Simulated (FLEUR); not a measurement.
# Collinear magnetic orders of FeCo (Wairauite) with FLEUR, part 4 of 4

Aim: find out whether FeCo (Wairauite) carries moments, and which collinear order costs least.

FLEUR MaX-R8.1; PBE; all-electron FLAPW, Dirac cores, scalar-relativistic bands.

So far, largest spin moment in the muffin-tin sphere (μB): step 2 (order 1, typed as ferro ++) 2.85; step 3 (run 2 (antiferro q=(0,1/2,1/2) +-+-)) 2.77; step 4 (run 3 (ferri +-)) 2.85; step 5 (start 4: antiferro q=(0,0,1/2) +-+-) 2.86.

### 8. Spin–orbit coupling, moments along [001]

Level of this step: PBE; all-electron FLAPW, Dirac cores, scalar-relativistic bands with spin-orbit coupling (FLEUR).

Spin–orbit coupling ties the spins to the lattice and lets orbital moments form.

A new self-consistent run of the start ferro ++, with the moments along z.

Contents of inp.xml:

```
<?xml version="1.0" encoding="UTF-8" standalone="no"?>
<fleurInput fleurInputVersion="0.39">
   <comment>
      FeCo
   </comment>
   <calculationSetup>
      <cutoffs Kmax="3.6" Gmax="10.8" GmaxXC="10.8" numbands="73"/>
      <scfLoop itmax="90" minDistance="0.00002" maxIterBroyd="15" imix="Anderson" alpha="0.05" precondParam="0.0" spinf="2.0" sdNocoIR="T"/>
      <coreElectrons ctail="T" frcor="F" kcrel="0" coretail_lmax="0"/>
      <xcFunctional name="pbe" relativisticCorrections="F"/>
      <magnetism jspins="2"/>
      <soc l_soc="T" theta="0.0" phi="0.0" spav="F"/>
      <expertModes spex="0" secvar="F"/>
      <geometryOptimization l_f="F" forcealpha="1.0" forcemix="BFGS" epsdisp="0.00001" epsforce="0.00001"/>
      <ldaU l_linMix="F" mixParam="0.05" spinf="1.0"/>
   </calculationSetup>
   <cell>
      <bzIntegration valenceElectrons="33.0" mode="hist" fermiSmearingEnergy="0.00110248">
         <kPointListSelection listName="default-1"/>
         <xi:include xmlns:xi="http://www.w3.org/2001/XInclude" href="kpts.xml"> </xi:include>
      </bzIntegration>
      <xi:include xmlns:xi="http://www.w3.org/2001/XInclude" href="sym.xml"> </xi:include>
      <bulkLattice scale="1.0">
         <bravaisMatrix>
            <row-1>    5.3989475379821998     0.0000000000000000     0.0000000000000000</row-1>
            <row-2>    0.0000000000000000     5.3989475379821998     0.0000000000000000</row-2>
            <row-3>    0.0000000000000000     0.0000000000000000     5.3989475379821998</row-3>
         </bravaisMatrix>
      </bulkLattice>
   </cell>
   <atomSpecies>
      <species name="Iron (Fe) 2.801" element="Fe" atomicNumber="26">
         <mtSphere radius="2.28" gridPoints="753" logIncrement="0.016"/>
         <atomicCutoffs lmax="8" lnonsphr="6"/>
         <electronConfig flipSpins="F">
            <coreConfig>(1s1/2) (2s1/2) (2p1/2) (2p3/2)</coreConfig>
            <valenceConfig>(3s1/2) (3p1/2) (3p3/2) (4s1/2) (3d3/2) (3d5/2)</valenceConfig>
            <stateOccupation state="(3d3/2)" spinUp="1.4005" spinDown="0.9995"/>
            <stateOccupation state="(3d5/2)" spinUp="3.0" spinDown="0.6"/>
         </electronConfig>
         <energyParameters s="4" p="4" d="3" f="4"/>
         <lo type="SCLO" l="0" n="3" eDeriv="0"/>
         <lo type="SCLO" l="1" n="3" eDeriv="0"/>
      </species>
      <species name="Cobalt (Co2.000" element="Co" atomicNumber="27">
         <mtSphere radius="2.28" gridPoints="753" logIncrement="0.016"/>
         <atomicCutoffs lmax="8" lnonsphr="6"/>
         <electronConfig flipSpins="F">
            <coreConfig>(1s1/2) (2s1/2) (2p1/2) (2p3/2)</coreConfig>
            <valenceConfig>(3s1/2) (3p1/2) (3p3/2) (4s1/2) (3d3/2) (3d5/2)</valenceConfig>
            <stateOccupation state="(3d3/2)" spinUp="1.5" spinDown="1.3"/>
            <stateOccupation state="(3d5/2)" spinUp="3.0" spinDown="1.2"/>
         </electronConfig>
         <energyParameters s="4" p="4" d="3" f="4"/>
         <lo type="SCLO" l="0" n="3" eDeriv="0"/>
         <lo type="SCLO" l="1" n="3" eDeriv="0"/>
      </species>
   </atomSpecies>
   <atomGroups>
      <atomGroup species="Iron (Fe) 2.801">
         <relPos label="                   1">1.000/2.000 1.000/2.000 1.000/2.000</relPos>
         <force calculate="T" relaxXYZ="TTT"/>
      </atomGroup>
      <atomGroup species="Cobalt (Co2.000">
         <relPos label="                   2">.0000000000 .0000000000 .0000000000</relPos>
         <force calculate="T" relaxXYZ="TTT"/>
      </atomGroup>
   </atomGroups>
   <output dos="F" band="F" slice="F">
      <bandDOS minEnergy="-.5*Htr" maxEnergy="0.5*Htr" sigma="0.015" storeEVData="T"/>
      <plotting iplot="0" polar="F">
         <plot TwoD="T" vec1="  1.0  0.0  0.0" vec2="  0.0  1.0  0.0" vec3="  0.0  0.0  1.0" zero="  0.0  0.0  0.0" file="plot"/>
      </plotting>
      <moessbauerParams electricFieldGradient="F" isomerShift="F" coreHyperfine="F" valenceHyperfine="F"/>
   </output>
</fleurInput>
```

Contents of crystal.txt:

```
FeCo
&input film=F cartesian=F /
2.85700000000  0.00000000000  0.00000000000
0.00000000000  2.85700000000  0.00000000000
0.00000000000  0.00000000000  2.85700000000
1.8897261246
1.0 1.0 1.0

2
26 0.50000000000  0.50000000000  0.50000000000 : 2.801
27 0.00000000000  0.00000000000  0.00000000000 : 2.000

&soc 0.0000000 0.0000000 /
&kpt div1=10 div2=10 div3=10 gamma=T /
```

Command:

```
> OMP_NUM_THREADS=1 inpgen -f crystal.txt > inpgen.log  # inp.xml is then edited as shown
> OMP_NUM_THREADS=1 mpirun -n 4 fleur_MPI > fleur.log
```

Output:

```text
[banner, memory and clock lines left out]
Welcome to FLEUR        (www.flapw.de)
      MaX-Release 8.1          (www.max-centre.eu)

 ========== k-point set info ==========
 Selected k-point list: default-1
 k-point list type: mesh
 0 x 0 x 0
 Number of k points: 164

 [... set-up left out ...]
 Iteration:     1   Distance:      15.95877880 me/bohr^3
 Iteration:     2   Distance:      11.90762962 me/bohr^3
 Iteration:     3   Distance:      11.13292909 me/bohr^3
 Iteration:     4   Distance:       8.20111006 me/bohr^3
 Iteration:     5   Distance:       7.00253553 me/bohr^3
 Iteration:     6   Distance:       1.15004662 me/bohr^3
 Iteration:     7   Distance:       1.01652700 me/bohr^3
 Iteration:     8   Distance:       0.34743646 me/bohr^3
 Iteration:     9   Distance:       0.35691914 me/bohr^3
 Iteration:    10   Distance:       0.10814587 me/bohr^3
 Iteration:    11   Distance:       0.14652532 me/bohr^3
 Iteration:    12   Distance:       0.01271450 me/bohr^3
 Iteration:    13   Distance:       0.01571884 me/bohr^3
 Iteration:    14   Distance:       0.00238153 me/bohr^3
 Iteration:    15   Distance:       0.00906016 me/bohr^3
 Iteration:    16   Distance:       0.00303459 me/bohr^3
 Iteration:    17   Distance:       0.00279542 me/bohr^3
 Iteration:    18   Distance:       0.00199395 me/bohr^3
 Iteration:    19   Distance:       0.00034819 me/bohr^3
 Iteration:    20   Distance:       0.00007622 me/bohr^3
 Iteration:    21   Distance:       0.00010139 me/bohr^3
 Iteration:    22   Distance:       0.00003233 me/bohr^3
 Iteration:    23   Distance:       0.00000621 me/bohr^3

 ********************************************************************
 Run finished successfully
 Stop message:
   all done
 ********************************************************************

--- out.xml (last complete iteration) ---
<iteration numberForCurrentRun="   23" overallNumber="   23">
         [... left out ...]
         <bandgap value="0.0000000000" units="eV"/>
         <sumValenceSingleParticleEnergies value="-28.2134836615" units="Htr"/>
         <FermiEnergy value="0.3556586742" units="Htr"/>
         [... left out ...]
         <magneticMomentsInMTSpheres units="muBohr">
            <globalMagMoment atomType="1" vec="0.00000   0.00000   2.85026"/>
            <globalMagMoment atomType="2" vec="0.00000   0.00000   1.81659"/>
         </magneticMomentsInMTSpheres>
         <orbitalMomentsInMTSpheres units="muBohr">
            <globalMagMoment atomType="1" vec="0.00000   0.00000   0.05480"/>
            <globalMagMoment atomType="2" vec="0.00000   0.00000   0.06856"/>
         </orbitalMomentsInMTSpheres>
         [... left out ...]
         <totalEnergy value="    -2666.2847776436" units="Htr">
            <sumOfEigenvalues value="    -1538.4259647309">
               <coreElectrons value="-1510.2124810694"/>
               <valenceElectrons value="-28.2134836615"/>
            </sumOfEigenvalues>
         [... left out ...]
            <freeEnergy value="-2666.2849213151"/>
            <extrapolationTo0K value="-2666.2848494794"/>
         </totalEnergy>
         <densityConvergence units="me/bohr^3">
            <chargeDensity spin="1" distance="0.0000024312"/>
            <chargeDensity spin="2" distance="0.0000056134"/>
            <overallChargeDensity distance="0.0000060205"/>
            <spinDensity distance="0.0000062125"/>
         </densityConvergence>
      </iteration>
```

It took 48 s on 4 MPI ranks of AMD EPYC 9R45, shared host; peak memory 0.36 GiB; 3.2 min of CPU time.

This step gave:

| Property | Result |
| --- | --- |
| free energy | -72553.3088 eV |
| program's band gap on this mesh (in a metal only a level spacing) | 0 eV |
| magnetization | 4.553 μB |
| final state | ferromagnetic |
| largest moment | 2.850 μB |
| orbital moment along the spin | 0.0548 μB |

Orbital moment in the sphere, along the spin axis by atom:

| atom | orbital moment in the sphere, along the spin axis (μB) |
| --- | --- |
| Fe1 | 0.0548 |
| Co2 | 0.0686 |

### 9. Summary of results

- lowest state found: ferromagnetic (typed ferro ++)
- largest site spin moment: 2.85 μB
- next finished state: antiferromagnetic, 240 meV a seeded atom higher
- energy gained by spin polarisation: 622 meV a seeded atom
- orbital moment on the atom of largest spin, along its spin (spin–orbit run): 0.0548 μB

What this shows: The lowest state found is ferromagnetic, reached from the start ferro ++, with moments up to 2.85 μB. The next finished state costs 240 meV a seeded atom. 1 start left the typed pattern (a sign turned, or a seeded moment died or shrank under 0.15 μB), so such an energy belongs to the state reached, not the one typed. The orbital moment is parallel to the spin. This is the lowest of 5 finished starts, no proof of the ground state.

[Logs and program files are shortened in this print: banners, set-up blocks, solver, clock and traceback lines can be left out without a mark of their own.]

[Logs are printed without paths, hosts, clocks, repeated set-up lines and the standing remarks that a program may print on its own settings, such as how far it seeks lower states.]

[Hosts, paths, dates, database ids (printed as entryN), source tags and the programs' standing remarks are cut or masked in the printed files.]

[Where a cell is said to come from a database of computed structures, the database is the Materials Project.]
